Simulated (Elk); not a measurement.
# Cost against accuracy in the optics of BN

Settings are changed, step by step, from a base run on BN. The cell comes from an older database entry, whose edges can differ from later determinations, mostly by under a per cent.

Calculated with Elk 11.2.3 (patched build); DFT, PBE, all-electron APW+lo, Dirac cores, scalar-relativistic bands, independent-particle optical response without local fields.

The database entry behind the starting cell has ideal inner coordinates that were not refined, so it need not match the best structure at ambient conditions.

## 1. Set-up

It takes space group P6_3mc (No. 186, hexagonal). Conventional cell: a = 2.536 Å, b = 2.536 Å, c = 4.199 Å, α = 90.00°, β = 90.00°, γ = 120.00°. N has 4 B at 1.56 to 1.57 Å nearest. Nearest to B lie 4 N at 1.56 to 1.57 Å. Farther neighbours and most contacts between anions are not listed.

## 2. Ground state

The self-consistent density comes first; it also tells whether there is a gap, which decides the occupations and the need for a Drude term.

This step: DFT, PBE, all-electron APW+lo, Dirac cores, scalar-relativistic bands, ground state (Elk 11.2.3 (patched build)).

elk.in reads:

```
tasks
  0
  120

xctype
  20

nempty
  9

lorbcnd
  .true.

rgkmax
  7.0

swidth
  0.0018375

maxscl
  100

epsengy
  1e-05

sppath
  './'

avec
  4.792345452051 0.000000000000 0.000000000000
  -2.396172726025 4.150292905192 0.000000000000
  0.000000000000 0.000000000000 7.934959997304

atoms
  2
  'N.in'
  2
  0.333333333300 0.666666666700 0.875000000000   0.000 0.000 0.000
  0.666666666700 0.333333333300 0.375000000000   0.000 0.000 0.000
  'B.in'
  2
  0.333333333300 0.666666666700 0.500000000000   0.000 0.000 0.000
  0.666666666700 0.333333333300 0.000000000000   0.000 0.000 0.000

ngridk
  12 12 7
```

On the command line:

```bash
> OMP_NUM_THREADS=4 elk
```

Numbers of over 12 decimals in the logs are rounded to 6 here.

Log:

```text
┌─────────────────────────┐
│ Elk code version 11.2.3 │
└─────────────────────────┘

All units are atomic (Hartree, Bohr, etc.)

┌─────────────────────────────────────────────────┐
│ Ground-state run starting from atomic densities │
└─────────────────────────────────────────────────┘

Lattice vectors :
   4.792345452       0.000000000       0.000000000
  -2.396172726       4.150292905       0.000000000
   0.000000000       0.000000000       7.934959997

Reciprocal lattice vectors :
   1.311087727      0.7569568523      -0.000000000
[...]
muffin-tins (core leakage)
  species : 1 (N)
[...]
species : 2 (B)
   atom 1                    :    3.301832248     (  0.7990865268E-03)
   atom 2                    :    3.301832248     (  0.7990865268E-03)
 total in muffin-tins        :    17.96723233
 total calculated charge     :    23.99828107
 total charge                :    24.00000000
 error                       :   0.1718928547E-02

┌──────────────────────────────┐
│ Self-consistent loop stopped │
└──────────────────────────────┘

Warning : core states of species 2 leak from the muffin-tin :   0.7990865268E-03

Wrote STATE.OUT
[key lines of the parts left out:]
total energy                :     -159.39078991924
```

Wall time 75 s (4 threads of Intel Xeon Platinum 8488C (Sapphire Rapids), shared host); peak memory 0.17 GiB; 4.9 min of CPU time.

This step gave:

| Quantity | Value |
| --- | --- |
| total energy | -159.4 Ha |
| Fermi energy | 10.72 eV |
| DOS at the Fermi level | 2.00e-9 states/eV/cell |
| gap on the k-mesh | 5.226 eV |
| direct gap on the mesh | 8.376 eV |

There is a gap, 5.23 eV on this mesh (points off the mesh can give less), so no carriers' term is needed.

## 3. Independent particles

The spectrum is a sum over vertical transitions between filled and empty bands at the fixed density, so many empty bands are needed.

This step: DFT, PBE, all-electron APW+lo, Dirac cores, scalar-relativistic bands, independent-particle optical response without local fields (Elk 11.2.3 (patched build)).

Changes to elk.in since step 2:

```diff
@@ -1,4 +1,7 @@
 tasks
-  0
-  120
+  121
+
+optcomp
+  1 1
+  3 3
 
@@ -17,9 +20,7 @@
 swidth
-  0.0018375
+  0.0055124
 
-maxscl
-  100
-
-epsengy
-  1e-05
+wplot
+  400 100 0
+  0.0 0.51449
```

On the command line:

```bash
> OMP_NUM_THREADS=4 elk
```

Log:

```text
┌─────────────────────────────────┐
│ Elk code version 11.2.3 started │
└─────────────────────────────────┘

Info(readinput): the functional depends on the density's gradient
 muffin-tin radial points multiplied by    2.00000
 (not where nrmtscf is given)

┌────────────────────┐
│ Current task : 121 │
└────────────────────┘
Info(checkmt): changed muffin-tin radius of species 1 (N) from   1.8000 to   1.4446
Info(checkmt): changed muffin-tin radius of species 2 (B) from   1.8000 to   1.4446

Info(findsymcrys): atomic basis shift (lattice) :
  0.6666666667      0.3333333333      0.1250000000
See GEOMETRY.OUT for new atomic positions

Info(dielectric):
 dielectric tensor written to EPSILON_ij.OUT
 optical conductivity written to SIGMA_ij.OUT
 for components
  i = 1, j = 1
  i = 3, j = 3

┌──────────────────┐
│ Elk code stopped │
└──────────────────┘
```

Run time: 3.2 s. Hardware: 4 threads; peak memory 0.04 GiB; 13 s of CPU time.

This step gave:

* electronic dielectric constant ε∞, mean over x, y and z (by symmetry where fewer were run): 4.633

The Im ε has structure finer than the step of the table below, so its rows give means over 0.5 eV, whole bins alone (the curve runs from 0 to 14.0 eV). Peaks (eV: height): E ∥ x 10.71: 14.4, 11.76: 13.8; E ∥ z 10.57: 14.0, 13.34: 9.93.

Sum at mesh points, not converged in k; values under the direct gap are tails of Lorentzian lines. Table of Im ε by photon energy; means over each step:

```tsv
photon energy (eV)	E ∥ x	E ∥ z
0.5	0.00336	0.00380
1.0	0.00679	0.00768
1.5	0.0104	0.0118
2.0	0.0142	0.0161
2.5	0.0184	0.0209
3.0	0.0230	0.0263
3.5	0.0282	0.0326
4.0	0.0343	0.0399
4.5	0.0416	0.0487
5.0	0.0504	0.0598
5.5	0.0613	0.0739
6.0	0.0755	0.0929
6.5	0.0944	0.119
7.0	0.121	0.160
7.5	0.162	0.227
8.0	0.234	0.375
8.5	0.457	1.04
9.0	1.02	2.94
9.5	2.18	5.37
10.0	5.13	9.91
10.5	10.9	12.5
11.0	12.7	12.5
11.5	12.3	10.3
12.0	12.4	8.26
12.5	9.57	7.60
13.0	8.32	7.90
13.5	7.73	9.14
```

## 4. RPA with local fields with scissors of 1.5 eV

The induced potential is part of this response.

This step: DFT, PBE, all-electron APW+lo, Dirac cores, scalar-relativistic bands, RPA, optical limit (Elk 11.2.3 (patched build)).

Changes to elk.in since step 3:

```diff
@@ -1,3 +1,9 @@
 tasks
-  121
+  320
+
+fxctype
+  1
+
+gmaxrf
+  2.0
 
@@ -26,2 +32,5 @@
 
+scissor
+  0.055124
+
 sppath
```

On the command line:

```bash
> OMP_NUM_THREADS=4 elk
```

Log:

```text
┌─────────────────────────────────┐
│ Elk code version 11.2.3 started │
└─────────────────────────────────┘

Info(readinput): the functional depends on the density's gradient
 muffin-tin radial points multiplied by    2.00000
 (not where nrmtscf is given)

┌────────────────────┐
│ Current task : 320 │
└────────────────────┘
Info(checkmt): changed muffin-tin radius of species 1 (N) from   1.8000 to   1.4446
Info(checkmt): changed muffin-tin radius of species 2 (B) from   1.8000 to   1.4446

Info(findsymcrys): atomic basis shift (lattice) :
  0.6666666667      0.3333333333      0.1250000000
See GEOMETRY.OUT for new atomic positions

Warning(linengy): could not find 1 linearisation energies in s.c. loop 1

Info(tddftlr):
 Dielectric tensor written to EPSILON_TDDFT_ij.OUT
 Inverse written to EPSINV_TDDFT_ij.OUT
 Macroscopic part written to EPSM_TDDFT_ij.OUT
 for components
  i = 1, j = 1
  i = 3, j = 3

 Faraday angle parameters Δδ and Δβ written to FARADAY.OUT
 MOKE Kerr angle written to KERR_TDDFT.OUT
 Magnetic linear dichroism (MLD) spectrum written to MLD.OUT

 Note that the q-vector is zero and therefore the head of the
 tensor is a 3 × 3 matrix and the wings are 3 × ngrf matrices

┌──────────────────┐
│ Elk code stopped │
└──────────────────┘
```

The job ended after 1.9 min (4 threads; peak memory 0.08 GiB).

Numbers from this step:

| Property | Result |
| --- | --- |
| electronic dielectric constant ε∞, mean over x, y and z (by symmetry where fewer were run) | 4.095 |

The runs together, line E ∥ x. Table of Im ε, E ∥ x by photon energy; read off at these points:

```tsv
photon energy (eV)	base run	RPA with local fields with scissors of 1.5 eV
0.00	0	-
0.50	0.00336	0.00219
1.00	0.00678	0.00442
1.50	0.0104	0.00672
2.00	0.0142	0.00914
2.50	0.0183	0.0117
3.00	0.0230	0.0145
3.50	0.0282	0.0176
4.00	0.0343	0.0210
4.50	0.0415	0.0250
5.00	0.0503	0.0295
5.50	0.0612	0.0348
6.00	0.0753	0.0412
6.50	0.0941	0.0491
7.00	0.120	0.0589
7.50	0.160	0.0716
8.00	0.230	0.0886
8.50	0.443	0.113
9.00	1.00	0.149
9.50	2.19	0.213
10.00	5.25	0.416
10.50	10.6	0.930
10.71	14.4	1.26
11.00	12.7	2.01
11.50	11.8	4.71
11.76	13.8	6.14
12.00	12.6	9.05
12.22	10.6	12.6
12.50	9.74	11.5
13.00	8.75	10.8
13.50	7.69	11.9
```

ε∞ goes from 4.63 to 4.09, at 2.4 times the base run's time with the bands' step included (this step alone took 1.9 min, against 3.2 s). Kernel and scissors change together here, so their effects are mixed.

## 5. RPA with local fields with scissors of 2 eV

Changes to elk.in since step 4:

```diff
@@ -33,3 +33,3 @@
 scissor
-  0.055124
+  0.073499
```

On the command line:

```bash
> OMP_NUM_THREADS=4 elk
```

Log:

```text
┌─────────────────────────────────┐
│ Elk code version 11.2.3 started │
└─────────────────────────────────┘

Info(readinput): the functional depends on the density's gradient
 muffin-tin radial points multiplied by    2.00000
 (not where nrmtscf is given)

┌────────────────────┐
│ Current task : 320 │
└────────────────────┘
Info(checkmt): changed muffin-tin radius of species 1 (N) from   1.8000 to   1.4446
Info(checkmt): changed muffin-tin radius of species 2 (B) from   1.8000 to   1.4446

Info(findsymcrys): atomic basis shift (lattice) :
  0.6666666667      0.3333333333      0.1250000000
See GEOMETRY.OUT for new atomic positions

Warning(linengy): could not find 1 linearisation energies in s.c. loop 1

Info(tddftlr):
 Dielectric tensor written to EPSILON_TDDFT_ij.OUT
 Inverse written to EPSINV_TDDFT_ij.OUT
 Macroscopic part written to EPSM_TDDFT_ij.OUT
 for components
  i = 1, j = 1
  i = 3, j = 3

 Faraday angle parameters Δδ and Δβ written to FARADAY.OUT
 MOKE Kerr angle written to KERR_TDDFT.OUT
 Magnetic linear dichroism (MLD) spectrum written to MLD.OUT

 Note that the q-vector is zero and therefore the head of the
 tensor is a 3 × 3 matrix and the wings are 3 × ngrf matrices

┌──────────────────┐
│ Elk code stopped │
└──────────────────┘
```

The job ended after 2.1 min (4 threads; peak memory 0.07 GiB).

Numbers from this step:

- electronic dielectric constant ε∞, mean over x, y and z (by symmetry where fewer were run): 3.994

The runs together, line E ∥ x. The Im ε, E ∥ x by photon energy; read off at these points:

```tsv
photon energy (eV)	base run	RPA with local fields with scissors of 2 eV
0.00	0	-
0.50	0.00336	0.00197
1.00	0.00678	0.00397
1.50	0.0104	0.00603
2.00	0.0142	0.00818
2.50	0.0183	0.0105
3.00	0.0230	0.0129
3.50	0.0282	0.0156
4.00	0.0343	0.0186
4.50	0.0415	0.0220
5.00	0.0503	0.0258
5.50	0.0612	0.0303
6.00	0.0753	0.0356
6.50	0.0941	0.0419
7.00	0.120	0.0497
7.50	0.160	0.0595
8.00	0.230	0.0722
8.50	0.443	0.0891
9.00	1.00	0.113
9.50	2.19	0.149
10.00	5.25	0.213
10.50	10.6	0.416
10.71	14.4	0.587
11.00	12.7	0.930
11.50	11.8	2.01
11.76	13.8	2.84
12.00	12.6	4.72
12.50	9.74	9.05
12.74	8.65	12.7
13.00	8.75	11.5
13.50	7.69	10.8
```

ε∞ goes from 4.63 to 3.99, at 2.6 times the base run's time with the bands' step included (this step alone took 2.1 min, against 3.2 s). Kernel and scissors change together here, so their effects are mixed.

## 6. RPA with local fields with scissors of 3 eV

Changes to elk.in since step 5:

```diff
@@ -33,3 +33,3 @@
 scissor
-  0.073499
+  0.110248
```

On the command line:

```bash
> OMP_NUM_THREADS=4 elk
```

Log:

```text
┌─────────────────────────────────┐
│ Elk code version 11.2.3 started │
└─────────────────────────────────┘

Info(readinput): the functional depends on the density's gradient
 muffin-tin radial points multiplied by    2.00000
 (not where nrmtscf is given)

┌────────────────────┐
│ Current task : 320 │
└────────────────────┘
Info(checkmt): changed muffin-tin radius of species 1 (N) from   1.8000 to   1.4446
Info(checkmt): changed muffin-tin radius of species 2 (B) from   1.8000 to   1.4446

Info(findsymcrys): atomic basis shift (lattice) :
  0.6666666667      0.3333333333      0.1250000000
See GEOMETRY.OUT for new atomic positions

Warning(linengy): could not find 1 linearisation energies in s.c. loop 1

Info(tddftlr):
 Dielectric tensor written to EPSILON_TDDFT_ij.OUT
 Inverse written to EPSINV_TDDFT_ij.OUT
 Macroscopic part written to EPSM_TDDFT_ij.OUT
 for components
  i = 1, j = 1
  i = 3, j = 3

 Faraday angle parameters Δδ and Δβ written to FARADAY.OUT
 MOKE Kerr angle written to KERR_TDDFT.OUT
 Magnetic linear dichroism (MLD) spectrum written to MLD.OUT

 Note that the q-vector is zero and therefore the head of the
 tensor is a 3 × 3 matrix and the wings are 3 × ngrf matrices

┌──────────────────┐
│ Elk code stopped │
└──────────────────┘
```

Wall time 100 s (4 threads); peak memory 0.08 GiB.

Numbers from this step:

| Property | Result |
| --- | --- |
| electronic dielectric constant ε∞, mean over x, y and z (by symmetry where fewer were run) | 3.812 |

The runs together, line E ∥ x. The Im ε, E ∥ x by photon energy; read off at these points:

```tsv
photon energy (eV)	base run	RPA with local fields with scissors of 3 eV
0.00	0	-
0.50	0.00336	0.00160
1.00	0.00678	0.00324
1.50	0.0104	0.00491
2.00	0.0142	0.00665
2.50	0.0183	0.00848
3.00	0.0230	0.0104
3.50	0.0282	0.0125
4.00	0.0343	0.0148
4.50	0.0415	0.0174
5.00	0.0503	0.0203
5.50	0.0612	0.0235
6.00	0.0753	0.0272
6.50	0.0941	0.0316
7.00	0.120	0.0368
7.50	0.160	0.0431
8.00	0.230	0.0508
8.50	0.443	0.0605
9.00	1.00	0.0731
9.50	2.19	0.0901
10.00	5.25	0.114
10.50	10.6	0.150
10.71	14.4	0.172
11.00	12.7	0.214
11.50	11.8	0.417
11.76	13.8	0.627
12.00	12.6	0.931
12.50	9.74	2.01
13.00	8.75	4.71
13.50	7.69	9.06
13.72	7.74	12.7
```

ε∞ goes from 4.63 to 3.81, at 2.2 times the base run's time with the bands' step included (this step alone took 100 s, against 3.2 s). Kernel and scissors change together here, so their effects are mixed.

## 7. The ladder

Times include the step that made the bands; memory is that of the last step alone.

Times are for 4 threads of Intel Xeon Platinum 8488C (Sapphire Rapids), shared host. The series side by side:

```tsv
no.	run	electronic dielectric constant ε∞, mean over x, y and z (by symmetry where fewer were run)	time	memory (GiB)
1	independent particles	4.633	79 s	0.04
2	RPA with local fields with scissors of 1.5 eV	4.095	3.1 min	0.08
3	RPA with local fields with scissors of 2 eV	3.994	3.3 min	0.07
4	RPA with local fields with scissors of 3 eV	3.812	2.9 min	0.08
```

## 8. Results

```yaml
electronic_dielectric_constant_eps_infinity_mean_over_x_y_and_z_by_symmetry_where_fewer_were_run_independent_particles: 4.63
```

In words: ε∞ moves most in “RPA with local fields with scissors of 3 eV” (-18 %), “RPA with local fields with scissors of 2 eV” (-14 %) and “RPA with local fields with scissors of 1.5 eV” (-12 %). On the mesh the gap is 5.23 eV and the least direct gap 8.38 eV, so on this mesh the band edges lie at different points. Across the runs of step 7 the electronic dielectric constant ε∞, mean over x, y and z (by symmetry where fewer were run) runs from 3.81 (RPA with local fields with scissors of 3 eV) to 4.63 (independent particles), while the wall time spans a factor of 2.6. In the base spectrum excitons and phonon-assisted transitions are missing, and so are local fields; PBE gaps are as a rule too small, which pulls the onset down and ε∞ up. In the base run the sum runs over mesh points 0.24 Å⁻¹ apart with no interpolation, so peaks are partly noise of the mesh and static values carry its error.

[Machine, clock and banner lines and Python warnings are left out of the logs.]

[Logs are printed without paths, hosts, clocks, repeated set-up lines and the standing remarks that a program may print on its own settings, such as how far it seeks lower states.]

[Hosts, paths, dates, database ids (printed as entryN), source tags and the programs' standing remarks are cut or masked in the printed files.]
